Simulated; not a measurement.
# Monolayer CuF2: surface electronic structure, part 2 of 2

How far below the vacuum do the levels of monolayer CuF2 lie, and where along the normal do they sit?

DFT, PBEsol+U, plane-wave PAW, default files, scalar-relativistic.

So far, work function, upper face (eV): step 2 (relaxing the atoms) 6.37.

**3. Layer-resolved bands, DOS and potential (continued)**

The intensity has structure finer than the step of the table below, so its rows give means over 1 eV, whole bins alone (the curve runs from -24.1 to 1.38 eV). Peaks (eV: height): Cu L-alpha -5.6: 99.9; F K -2.1: 100.0; F K, E along x -4.6: 36.9, -2.1: 81.7; F K, E along y -4.6: 36.9, -2.1: 81.7; F K, E along z -2.1: 137.

Shapes are the site's partial DOS without matrix elements, which overweights lines from ligand s bands. Table of intensity by emission energy less the core level's binding energy, zero at the Fermi level; means over each step; values in % of the unpolarised maximum:

```
emission energy less the core level's binding energy (eV)  Cu L-alpha     F K  F K, E along x  F K, E along y  F K, E along z
                                                      -23       0.688  0.0710          0.0825          0.0825          0.0481
                                                      -22        1.07  0.0918           0.111           0.111          0.0534
                                                      -21       0.980  0.0964           0.115           0.115          0.0596
                                                      -20       0.647  0.0925           0.105           0.105          0.0669
                                                      -19       0.507  0.0984           0.110           0.110          0.0757
                                                      -18       0.491   0.111           0.123           0.123          0.0864
                                                      -17       0.532   0.129           0.143           0.143          0.0995
                                                      -16       0.614   0.152           0.170           0.170           0.116
                                                      -15       0.740   0.184           0.208           0.208           0.137
                                                      -14       0.929   0.228           0.260           0.260           0.164
                                                      -13        1.22   0.293           0.339           0.339           0.201
                                                      -12        1.70   0.395           0.466           0.466           0.253
                                                      -11        2.60   0.581           0.707           0.707           0.329
                                                      -10        4.86    1.06            1.36            1.36           0.449
                                                       -9        11.4    2.82            3.90            3.90           0.664
                                                       -8        21.1    5.82            8.16            8.16            1.16
                                                       -7        45.6    12.0            16.4            16.4            3.42
                                                       -6        90.3    18.9            21.8            21.8            12.9
                                                       -5        79.3    25.0            31.2            31.2            12.6
                                                       -4        43.7    24.9            28.7            28.7            17.4
                                                       -3        23.9    53.5            40.2            40.2            80.0
                                                       -2        19.5    89.1            74.8            74.8             118
                                                       -1        8.58    26.7            27.4            27.4            25.1
                                                        0        3.30    4.18            4.39            4.39            3.78
```

Window up to 10.2 eV. Shell moments, by row:

```
element  shell  occupied states an atom  centre of occupied part (eV)  rms width of occupied part (eV)  centre up to the window's top (eV)  rms width up to the window's top (eV)
     Cu     4s                   0.4039                        -11.03                             8.41                                2.52                                  8.133
     Cu    4p*                   0.1557                        -3.963                            2.374                               8.119                                  2.045
     Cu     3d                    9.165                        -5.532                            2.166                              -4.956                                  2.883
      F     2s                    1.913                        -21.35                            2.352                              -20.32                                  5.629
      F     2p                    5.721                        -3.275                            1.782                               -2.98                                   2.37
```

Recipe: projected DOS times atomic cross section and asymmetry factor (linear light, 0° from the polarisation), occupied states only, Fermi edge at 300 K, a Lorentzian width of 0.05 eV growing by 0.08 eV per eV of binding energy, and a resolution of 0.3 eV. Each atom is damped by exp[−depth/(λ cos θ)], θ = 0° from the normal, λ from the universal curve. Curves are cut 10 eV under the photon energy, above any shell that the free atom's threshold puts out of reach, or at the lower edge of the window: 11.2 eV at 21.2 eV, 24.1 eV at 100 eV, 24.1 eV at 150 eV, 24.1 eV at 1486.7 eV and 24.1 eV at 5414.7 eV. A star in tables and legends marks shells that hold the states left over by the projection (0.6 % of the filled ones), a stand-in for orbitals that the files don't project on. Matrix elements of the solid and inelastic losses aren't modelled, nor non-dipole terms, which matter above 3 keV.

How the area divides among the shells (%):

```
shell  21.2 eV  100 eV  150 eV  1486.7 eV  5414.7 eV
Cu 4s      0.1     0.1     0.1        1.0        4.1
Cu 3d     15.0    42.3    54.3       43.9       13.8
 F 2s      0.0    11.8    13.5       47.9       79.5
 F 2p     84.8    45.9    32.0        7.1        2.5
```

Cross sections used, in Mb an electron:

```
shell  21.2 eV  100 eV  150 eV  1486.7 eV  5414.7 eV
Cu 4s    0.027   0.018   0.011     2.8e-4     1.9e-5
Cu 3d     0.80    0.72    0.44     8.0e-4     5.5e-6
 F 2s        -    0.28    0.17     0.0014     4.0e-5
 F 2p      2.0    0.42    0.16     1.3e-4     1.0e-6
```

Regions along c: top from 8.0 to 11.5 Å, middle from 7.0 to 8.0 Å.

States with weight above 0.08 nearest the zero at M of the zone, within the window kept, -8.0 to 4.0 eV (levels that the program groups as degenerate share a row):

```
E (eV)  weight, total  weight, top  weight, middle  spin
 -4.24           1.00         0.17            0.66    up
 -3.69           1.00         0.17            0.65  down
 -2.42           1.00         0.04            0.91    up
 -2.19           1.00         0.04            0.92  down
 -1.96           2.00         0.27            1.45    up
 -1.75           2.00         0.26            1.47  down
 -1.39           1.00         0.04            0.92    up
 -1.29           1.00         0.04            0.92  down
 -0.39           1.00         0.02            0.96    up
  3.08           1.00         0.01            0.98  down
```

States with weight above 0.08 nearest the zero at Γ of the zone, within the window kept, -8.0 to 4.0 eV (levels that the program groups as degenerate share a row):

```
E (eV)  weight, total  weight, top  weight, middle  spin
 -4.41           1.00         0.13            0.74  down
 -3.47           1.00         0.20            0.58    up
 -3.39           1.00         0.20            0.58  down
 -2.35           1.00         0.16            0.67    up
 -2.26           1.00         0.16            0.67  down
 -2.13           2.00         0.08            1.82    up
 -2.00           2.00         0.08            1.82  down
  0.40           1.00         0.01            0.97  down
  3.89           1.00         0.35            0.29    up
  3.97           1.00         0.35            0.29  down
```

States with weight above 0.08 nearest the zero at X of the zone, within the window kept, -8.0 to 4.0 eV (levels that the program groups as degenerate share a row):

```
E (eV)  weight, total  weight, top  weight, middle  spin
 -2.90           1.00         0.18            0.63    up
 -2.85           1.00         0.10            0.80    up
 -2.81           1.00         0.18            0.62  down
 -2.77           1.00         0.06            0.88    up
 -2.68           1.00         0.06            0.88  down
 -1.97           1.00         0.13            0.72    up
 -1.86           1.00         0.04            0.92    up
 -1.76           1.00         0.13            0.73  down
 -1.70           1.00         0.04            0.92  down
  1.24           1.00         0.04            0.91  down
```

The largest force component on a free atom is 0.000 eV/Å, so the atoms are at rest for these settings too. At the Fermi level the DOS is 0.00 states/eV a cell, a small value.

**4. Constant-energy maps**

Analysers record intensity over the zone at fixed energy, so the same weights are taken on a square grid of wave vectors.

Contents of input.yaml:

```yaml
crystal:
  lattice:
    - [3.747011, 0.0, 0.0]
    - [0.0, 3.747011, 0.0]
    - [0.0, 0.0, 15.0]
  atoms:
    - { symbol: Cu, position: [0.0, 0.0, 0.5], spin: 0.6 }
    - { symbol: F, position: [0.0, 0.5, 0.5] }
    - { symbol: F, position: [0.5, 0.0, 0.5] }
magnetization:
  spin_polarized: true
kpoints:
  mp_grid: { grid: [10, 10, 1] }
scf:
  occupations: { method: fermi_dirac, width: 0.05 }
  n_extra_bands: 8
hamiltonian:
  xc: pbesol
  pseudopotentials: { kind: paw }
  hubbard: [{ species: Cu, l: d, u_eff: 6 }]
output:
  forces: true
  write_potential: true
  volumetric_format: []
  eigenstates:
    kpoints:
      - [0.3797905, 0.3797905, 0.0]
      - [0.4314746, 0.3797905, 0.0]
      - [0.4831587, 0.3797905, 0.0]
      - [-0.4651572, 0.3797905, 0.0]
      - [-0.413473, 0.3797905, 0.0]
      - [-0.3617889, 0.3797905, 0.0]
      # [... 83 more points ...]
      - [0.0, -0.0516841, 0.0]
      - [0.0, 0.0, 0.0]
    e_range: [-3.0, 1.5]
    unfold:
      supercell_matrix: [[1, 0, 0], [0, 1, 0], [0, 0, 1]]
      layers: { axis: 3, edges: [0.233333, 0.466667, 0.533333, 0.534, 0.766667] }
```

On the command line:

```bash
dft run input.yaml --threads 2 --pin off --max-ram 4096MiB --backend cpu --events-out ev --progress --plain --runs-dir out
```

Wall time 28 s (2 threads of Arm Neoverse V2, shared host); peak memory 0.84 GiB; 56 s of CPU time.

A(k, E = +0.00 eV), top over kx and ky. Zero: Fermi level; centre [0, 0, 0]; axes [1, 0, 0], [0, 1, 0].

Values in units of 1e-2 eV⁻¹, 12 rows by 16 columns, each cell a mean:
```
1.1 1.3 1.2 1.1 0.9 0.8 0.9 0.9 0.9 0.9 0.8 0.9 1.1 1.2 1.3 1.1
1.3 1.5 1.4 1.1 0.9 0.9 0.9 0.9 0.9 0.9 0.9 0.9 1.1 1.4 1.5 1.3
1.1 1.2 1.2 1.0 0.9 0.8 0.9 0.9 0.9 0.9 0.8 0.9 1.0 1.2 1.2 1.1
0.9 0.9 0.9 0.9 0.8 0.8 0.8 0.7 0.7 0.8 0.8 0.8 0.9 0.9 0.9 0.9
0.8 0.9 0.9 0.8 0.8 0.7 0.7 0.6 0.6 0.7 0.7 0.8 0.8 0.9 0.9 0.8
0.9 0.9 0.9 0.9 0.8 0.6 0.7 0.7 0.7 0.7 0.6 0.8 0.9 0.9 0.9 0.9
0.9 0.9 0.9 0.9 0.8 0.6 0.7 0.7 0.7 0.7 0.6 0.8 0.9 0.9 0.9 0.9
0.8 0.9 0.9 0.8 0.8 0.7 0.7 0.6 0.6 0.7 0.7 0.8 0.8 0.9 0.9 0.8
0.9 0.9 0.9 0.9 0.8 0.8 0.8 0.7 0.7 0.8 0.8 0.8 0.9 0.9 0.9 0.9
1.1 1.2 1.2 1.0 0.9 0.8 0.9 0.9 0.9 0.9 0.8 0.9 1.0 1.2 1.2 1.1
1.3 1.5 1.4 1.1 0.9 0.9 0.9 0.9 0.9 0.9 0.9 0.9 1.1 1.4 1.5 1.3
1.1 1.3 1.2 1.1 0.9 0.8 0.9 0.9 0.9 0.9 0.8 0.9 1.1 1.2 1.3 1.1
```
Columns: kx (Å⁻¹) from -1.04 to 1.04; rows upwards: ky (Å⁻¹) from -1.04 to 1.04.

A(k, E = -0.50 eV), top over kx and ky. Zero: Fermi level; centre [0, 0, 0]; axes [1, 0, 0], [0, 1, 0].

Ten even steps from '_' (0.0090 eV⁻¹) to '@' (0.0640 eV⁻¹):
```
--==****==::......______________......::==****==--
==@@@@@@##--::......__________......::--##@@@@@@==
**@@####@@==::......................::==@@####@@**
**@@##%%@@==::........______........::==@@%%##@@**
==##@@@@**--::....______________....::--**@@@@##==
::--====--::......______________......::--====--::
..::::::::......__________________......::::::::..
..............______________________..............
............__________________________............
__......__________________________________......__
____....__________________________________....____
____..______________________________________..____
____..______________________________________..____
____..______________________________________..____
____....__________________________________....____
__......__________________________________......__
............__________________________............
..............______________________..............
..::::::::......__________________......::::::::..
::--====--::......______________......::--====--::
==##@@@@**--::....______________....::--**@@@@##==
**@@##%%@@==::........______........::==@@%%##@@**
**@@####@@==::......................::==@@####@@**
==@@@@@@##--::......__________......::--##@@@@@@==
--==****==::......______________......::==****==--
```
Columns: kx (Å⁻¹) from -1.04 to 1.04; rows upwards: ky (Å⁻¹) from -1.04 to 1.04.

Levels are drawn here with a half width of 0.15 eV, so heights of A(k,E) don't compare between steps with other widths.

In the map at +0.00 eV the intensity peaks 1.23 Å⁻¹ from the map's centre (the map runs past the first zone), and 100 % of the points pass 30 % of that peak; the grid step of 0.09 Å⁻¹ is coarse against sharp contours.

**5. Outcome**

```json
{
 "work function": "6.37 eV"
}
```

**Reading.** The Fermi level of monolayer CuF2 lies 6.37 eV below the vacuum. At 21.2 eV the valence spectrum has its highest listed peaks within 10.8 eV at 2.0 eV (F 2p), 4.7 eV (F 2p) and 5.7 eV (F 2p). At 1486.7 eV the valence spectrum has its highest listed peaks within 13 eV at 2.0 eV (mixed, F 2p leading) and 5.7 eV (Cu 3d). The shell named is the one with most of the intensity, cross sections included, not always the one with most states there. In the main run, from 1486.7 eV towards hard X-rays the F 2s share grows by 32 points, as its cross section falls more slowly with photon energy than those of the shells it gains on. The state is magnetic, reached from one typed start; no other magnetic start was tried. The structure comes from a computed Materials Project entry, not from a measurement. The in-plane lattice is the parent's, not this functional's own, and band edges are sensitive to such strain. Where the gap is narrow, the read-outs count from the Fermi level, which lies inside the gap. The metal moments are parallel here, while many such compounds order antiferromagnetically, which changes gaps and band edges.

[Logs are printed without paths, hosts, clocks, repeated set-up lines and the standing remarks that a program may print on its own settings, such as how far it seeks lower states.]

[Hosts, paths, dates, database ids (printed as entryN), source tags and the programs' standing remarks are cut or masked in the printed files.]

[Maps of the electrostatic potential energy from the program leave out the sawtooth potential of an applied field or a dipole correction, so their vacuum need not be flat; work functions include it.]
